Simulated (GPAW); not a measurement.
## MoSe2: what the settings do to the optical spectrum

Aim: to see which settings the spectrum of MoSe2 depends on, and what each costs. The cell comes from an older database entry, whose edges can differ from later determinations, mostly by under a per cent.

Main program and level: GPAW 26.7.0; DFT, PBE, plane-wave PAW (GPAW data sets), scalar-relativistic, RPA, optical limit.

The database entry behind the starting cell has ideal inner coordinates that were not refined, so it need not match the best structure at ambient conditions.

### Step 1. Set-up

The structure is hexagonal, space group P6_3/mmc (No. 194). The conventional cell has a = 3.288 Å, b = 3.288 Å, c = 12.900 Å, α = 90.00°, β = 90.00°, γ = 120.00°. Nearest to Mo lie 6 Se at 2.49 Å. Nearest to Se lie 3 Mo at 2.49 Å. Farther neighbours and most contacts between anions are not listed.

### Step 2. Ground state

The self-consistent density comes first; it also tells whether there is a gap, which decides the occupations and the need for a Drude term.

This step: DFT, PBE, plane-wave PAW (GPAW data sets), scalar-relativistic, ground state (GPAW 26.7.0).

gs.py reads:

```python
from ase import Atoms
from ase.dft.bandgap import bandgap
from gpaw import GPAW, PW, FermiDirac

atoms = Atoms(['Mo', 'Mo', 'Se', 'Se', 'Se', 'Se'],
              cell=[[3.287999999975, 0.000000000000, 0.000000000000],
                    [-1.643999999988, 2.847491527622, 0.000000000000],
                    [0.000000000000, 0.000000000000, 12.900000000000]],
              scaled_positions=[[0.666666666667, 0.333333333333, 0.750000000000],
                                [0.333333333333, 0.666666666667, 0.250000000000],
                                [0.666666666667, 0.333333333333, 0.375000000000],
                                [0.333333333333, 0.666666666667, 0.875000000000],
                                [0.666666666667, 0.333333333333, 0.125000000000],
                                [0.333333333333, 0.666666666667, 0.625000000000]],
              pbc=[True, True, True])
atoms.calc = GPAW(mode=PW(400), xc='PBE', kpts={'size': (9, 9, 2), 'gamma': True},
                  occupations=FermiDirac(0.05), maxiter=150, txt='gs.txt')
print('energy (eV)', atoms.get_potential_energy())
print('Fermi level (eV)', atoms.calc.get_fermi_level())
print('valence electrons', atoms.calc.get_number_of_electrons())
print('gap (eV)', bandgap(atoms.calc, output=None)[0])
print('direct gap (eV)', bandgap(atoms.calc, direct=True, output=None)[0])
atoms.calc.write('gs.gpw')
```

Started as:

```
$ OMP_NUM_THREADS=1 python gs.py
```

Numbers of over 12 decimals in the logs are rounded to 6 here.

What it wrote:

```text
__  _  _
 | _ |_)|_||  |
 |__||  | ||/\| - 26.7.0

Versions:
  Python: 3.12.14
  ASE:    3.29.0
  Numpy:  2.5.5
  Scipy:  1.18.1
  Libxc:  7.0.0

Input parameters:
  mode=PW(ecut=400.0),
  kpts=MonkhorstPack(size=(9, 9, 2), gamma=True),
  maxiter=150,
  occupations=Occupations(name='fermi-dirac', width=0.05, fixmagmom=False),
  xc=XC(name='PBE')

Diagonalizing LCAO Hamiltonian
Converting LCAO to pw mode

        Se

[...]
|         33 |        11.307 |     0.000 |
|        ... |               |           |
|         35 |        14.036 |     0.000 |

Gap: 0.870 eV
Transition (v -> c):
  (s=0, k=0, n=25, [0.00, 0.00, 0.00]) -> (s=0, k=12, n=26, [0.33, 0.33, 0.00])
Direct/indirect transitions are different
Direct gap: 1.362 eV
Transition at: (s=0, k=12, n=25, [0.33, 0.33, 0.00])

--- standard output ---
energy (eV) -40.278875
Fermi level (eV) 8.822254
valence electrons 52.0
gap (eV) 0.870158
direct gap (eV) 1.362047
[key lines of the parts left out:]
Converged in 10 steps
Free energy:     -40.278879
dipole moment: (0.000025, 0.000043, 0.000193)  # |e|*Ang
```

It took 26 s on 1 thread of Arm Neoverse V2, shared host; peak memory 0.19 GiB.

Numbers from this step:

| Property | Result |
| --- | --- |
| energy | -40.28 eV |
| Fermi energy | 8.822 eV |
| gap on the k-mesh | 0.8702 eV |
| direct gap on the mesh | 1.362 eV |
| electrons | 52 |

There is a gap, 0.87 eV on this mesh (points off the mesh can give less), so no carriers' term is needed.

### Step 3. Bands for the response

At the fixed density, many empty bands are solved on the mesh of the response, since the spectrum sums over them.

This step: DFT, PBE, plane-wave PAW (GPAW data sets), scalar-relativistic, bands at fixed density (GPAW 26.7.0).

nscf.py reads:

```python
from ase.dft.bandgap import bandgap
from gpaw import GPAW, FermiDirac

calc = GPAW('gs.gpw').fixed_density(kpts={'size': (12, 12, 6), 'gamma': True}, nbands=72, convergence={'bands': 66},
                                    occupations=FermiDirac(0.001), txt='nscf.txt')
print('gap (eV)', bandgap(calc, output=None)[0])
print('direct gap (eV)', bandgap(calc, direct=True, output=None)[0])
print('top band over the Fermi level (eV)', min(calc.get_eigenvalues(kpt=k)[65] for k in range(len(calc.get_ibz_k_points()))) - calc.get_fermi_level())
calc.write('full.gpw', mode='all')
```

Started as:

```
$ OMP_NUM_THREADS=1 python nscf.py
```

What it wrote:

```text
Diagonalizing LCAO Hamiltonian
Converting LCAO to pw mode
convergence criteria:
- Maximum integral of absolute [eigenst]ate change: 4e-08 eV^2 / valence electron
maximum number of iterations: 150

SCF iterations
|iter     |      energy | eigst |  dens |
|iter:   1||             | +3.01 |       |
|iter:   2||             | +1.89 |       |
|iter:   3||             | +0.98 |       |
[...]
|iter:  25||             | -6.96 |       |
|iter:  26||             | -7.29 |       |
|iter:  27||             | -7.53c|       |
SCF steps: 27
  __  _  _
 | _ |_)|_||  |
 |__||  | ||/\| - 26.7.0

Versions:
  Python: 3.12.14
  ASE:    3.29.0
  Numpy:  2.5.5
  Scipy:  1.18.1
  Libxc:  7.0.0

Input parameters:
  mode=PW(ecut=400.0),
  convergence={'bands': 66},
  gpts=array([16, 16, 60]),
  kpts=MonkhorstPack(size=(12, 12, 6), gamma=True),
  maxiter=150,
  nbands=72,
  occupations=Occupations(name='fermi-dirac', width=0.001, fixmagmom=False),
  parallel={},
  xc=XC(name='PBE')

--- standard output ---
gap (eV) 0.870054
direct gap (eV) 1.362047
top band over the Fermi level (eV) 18.010330
```

Wall time 8.4 min (1 thread); peak memory 0.48 GiB.

Read-outs, printed or worked out from the files:

| Item | Value |
| --- | --- |
| gap on the k-mesh | 0.8701 eV |

### Step 4. Dielectric function, RPA

Local fields let the induced charge screen the field inside the cell, which as a rule lowers ε, most along directions where the density is uneven.

This step: DFT, PBE, plane-wave PAW (GPAW data sets), scalar-relativistic, RPA, optical limit (GPAW 26.7.0).

df.py reads:

```python
from gpaw.response.df import DielectricFunction

df = DielectricFunction('full.gpw', frequencies={'type': 'nonlinear', 'domega0': 0.03, 'omega2': 8},
                        ecut=50,
                        eta=0.1,
                        nbands=66,
                        txt='df.txt')
for direction in ['x', 'z']:
    df.get_dielectric_function(xc='RPA', direction=direction, filename=f'df_{direction}.csv')
```

Started as:

```
$ OMP_NUM_THREADS=1 python df.py
```

What it wrote:

```text
Using integrator: PointIntegrator
NonLinearFrequencyDescriptor(from 0.000 to 84.484 eV, 525 points)
Nonperiodic BCs:  [False False False]
Using integrator: PointIntegrator
NonLinearFrequencyDescriptor(from 0.000 to 84.484 eV, 525 points)
Nonperiodic BCs:  [False False False]

Calculating chi0 body with:
    Ground state adapter containing:
    Number of spins: 1
    Number of kpoints: 864
    Number of irreducible kpoints: 100
    Number of completely occupied states: 26
    Number of partially occupied states: 26

    Linear response parametrization:
    q_c: [0.0, 0.0, 0.0]
[...]
Calculating chi0 optical extensions with:
    Ground state adapter containing:
    Number of spins: 1
    Number of kpoints: 864
    Number of irreducible kpoints: 100
    Number of completely occupied states: 26
    Number of partially occupied states: 26

    Linear response parametrization:
    Number of frequency points: 525
    Planewave cutoff: 50.0
    Number of bands: 66
    Number of planewaves: 81
    Broadening (eta): 0.1
Integrating chi0 head and wings.

Symmetries of q_c:
    Direct symmetries (Uq -> q): 12
    Indirect symmetries (TUq -> q): 0
In total 12 allowed symmetries.

100 groups of equivalent kpoints. 88.425926% reduction.

Integral kind: spectral function wings
```

Elapsed: 51 s, on 1 thread; peak memory 0.42 GiB.

This step gave:

```
electronic dielectric constant ε∞, mean over x, y and z (by symmetry where fewer were run) : 12.14
main peak of Im epsilon, first axis                                                        : 2.791 eV
```

The Im ε has structure finer than the step of the table below, so its rows give means over 1 eV, whole bins alone (the curve runs from 0 to 17.9 eV). Peaks (eV: height): E ∥ x 2.8: 23.7; E ∥ z 2.5: 7.28, 7.3: 5.67, 9.2: 7.44, 14.2: 2.96.

Values under the direct gap are tails of Lorentzian lines. Im ε against photon energy; means over each step:

```
photon energy (eV)  E ∥ x  E ∥ z
                 1   1.07  0.103
                 2   9.17   2.48
                 3   19.5   4.45
                 4   14.5   3.23
                 5   10.1   2.63
                 6   6.94   2.96
                 7   3.99   4.25
                 8   2.32   4.21
                 9   3.17   6.39
                10   4.14   6.07
                11   3.64   5.23
                12   2.42   3.60
                13   2.02   2.18
                14   1.59   2.21
                15   1.38   2.08
                16   1.02   1.88
                17  0.859   1.36
```

### Step 5. Scissors of 2 eV

The gap is opened by hand; the transitions move up and the static response falls.

Changes to df.py since step 4:

```diff
@@ -6,4 +6,5 @@
                         nbands=66,
+                        eshift=2,
                         txt='df.txt')
-for direction in ['x', 'z']:
+for direction in ['x']:
     df.get_dielectric_function(xc='RPA', direction=direction, filename=f'df_{direction}.csv')
```

Started as:

```
$ OMP_NUM_THREADS=1 python df.py
```

What it wrote:

```text
Using integrator: PointIntegrator
NonLinearFrequencyDescriptor(from 0.000 to 84.484 eV, 525 points)
Nonperiodic BCs:  [False False False]
Using integrator: PointIntegrator
NonLinearFrequencyDescriptor(from 0.000 to 84.484 eV, 525 points)
Nonperiodic BCs:  [False False False]

Calculating chi0 body with:
    Ground state adapter containing:
    Number of spins: 1
    Number of kpoints: 864
    Number of irreducible kpoints: 100
    Number of completely occupied states: 26
    Number of partially occupied states: 26

    Linear response parametrization:
    q_c: [0.0, 0.0, 0.0]
[...]
Calculating chi0 optical extensions with:
    Ground state adapter containing:
    Number of spins: 1
    Number of kpoints: 864
    Number of irreducible kpoints: 100
    Number of completely occupied states: 26
    Number of partially occupied states: 26

    Linear response parametrization:
    Number of frequency points: 525
    Planewave cutoff: 50.0
    Number of bands: 66
    Number of planewaves: 81
    Broadening (eta): 0.1
Integrating chi0 head and wings.

Symmetries of q_c:
    Direct symmetries (Uq -> q): 12
    Indirect symmetries (TUq -> q): 0
In total 12 allowed symmetries.

100 groups of equivalent kpoints. 88.425926% reduction.

Integral kind: spectral function wings
```

Elapsed: 48 s, on 1 thread; peak memory 0.42 GiB.

Numbers from this step:

* electronic dielectric constant ε∞ along x: 9.941
* main peak of Im epsilon, first axis: 4.790 eV

The runs together. Im ε against photon energy; read off at these points:

```
photon energy (eV)  base run  scissors of 2 eV
              0.00         0                 0
              0.50     0.175            0.0298
              1.00     0.549            0.0638
              1.50      3.58             0.108
              2.00      7.16             0.174
              2.50      19.5             0.296
              2.78      23.7             0.430
              3.00      20.2             0.642
              3.50      14.7              3.67
              4.00      13.2              7.34
              4.50      13.3              19.7
              4.79      10.3              24.0
              5.00      10.4              20.5
              5.50      7.80              14.9
              6.00      7.14              13.4
              6.50      5.17              13.3
              7.00      3.50              10.5
              7.50      3.07              7.84
              8.00      2.09              7.20
              8.50      2.52              5.23
              9.00      3.02              3.54
              9.50      3.96              3.09
             10.00      4.60              2.11
             10.50      3.67              2.53
             11.00      4.22              3.04
             11.50      2.89              3.97
             12.00      2.36              4.61
             12.50      1.89              3.70
             13.00      2.24              4.28
             13.50      1.51              2.91
             14.00      1.70              2.39
             14.50      1.52              1.92
             15.00      1.38              2.26
             15.50      1.16              1.53
             16.00      1.08              1.72
             16.50     0.813              1.54
             17.00     0.845              1.40
             17.50     0.987              1.18
```

ε∞ along x goes from 14.9 to 9.94 and the main peak goes from 2.79 to 4.79 eV, at about the same cost with the bands' step included (this step alone took 48 s, against 51 s). The two runs hold different numbers of directions, so their times don't compare closely.

### Step 6. ALDA kernel

ALDA on top of RPA lets exchange and correlation respond too.

This step: DFT, PBE, plane-wave PAW (GPAW data sets), scalar-relativistic, linear-response TDDFT with the ALDA kernel, optical limit (GPAW 26.7.0).

df.py reads:

```python
from gpaw.response.df import DielectricFunction

df = DielectricFunction('full.gpw', frequencies={'type': 'nonlinear', 'domega0': 0.03, 'omega2': 8},
                        ecut=50,
                        eta=0.1,
                        nbands=66,
                        txt='df.txt')
for direction in ['x']:
    df.get_dielectric_function(xc='ALDA', direction=direction, filename=f'df_{direction}.csv')
```

Started as:

```
$ OMP_NUM_THREADS=1 python df.py
```

What it wrote:

```text
Using integrator: PointIntegrator
NonLinearFrequencyDescriptor(from 0.000 to 84.484 eV, 525 points)
Nonperiodic BCs:  [False False False]
Using integrator: PointIntegrator
NonLinearFrequencyDescriptor(from 0.000 to 84.484 eV, 525 points)
Nonperiodic BCs:  [False False False]

Calculating chi0 body with:
    Ground state adapter containing:
    Number of spins: 1
    Number of kpoints: 864
    Number of irreducible kpoints: 100
    Number of completely occupied states: 26
    Number of partially occupied states: 26

    Linear response parametrization:
    q_c: [0.0, 0.0, 0.0]
[...]
Calculating chi0 optical extensions with:
    Ground state adapter containing:
    Number of spins: 1
    Number of kpoints: 864
    Number of irreducible kpoints: 100
    Number of completely occupied states: 26
    Number of partially occupied states: 26

    Linear response parametrization:
    Number of frequency points: 525
    Planewave cutoff: 50.0
    Number of bands: 66
    Number of planewaves: 81
    Broadening (eta): 0.1
Integrating chi0 head and wings.

Symmetries of q_c:
    Direct symmetries (Uq -> q): 12
    Indirect symmetries (TUq -> q): 0
In total 12 allowed symmetries.

100 groups of equivalent kpoints. 88.425926% reduction.

Integral kind: spectral function wings
```

Run time: 57 s. Hardware: 1 thread; peak memory 1.1 GiB.

Numbers from this step:

| Item | Value |
| --- | --- |
| electronic dielectric constant ε∞ along x | 15.27 |
| main peak of Im epsilon, first axis | 2.780 eV |

(Continued in part 2 of 2.)

[Machine, clock and banner lines and Python warnings are left out of the logs.]

[Logs are printed without paths, hosts, clocks, repeated set-up lines and the standing remarks that a program may print on its own settings, such as how far it seeks lower states.]

[Hosts, paths, dates, database ids (printed as entryN), source tags and the programs' standing remarks are cut or masked in the printed files.]
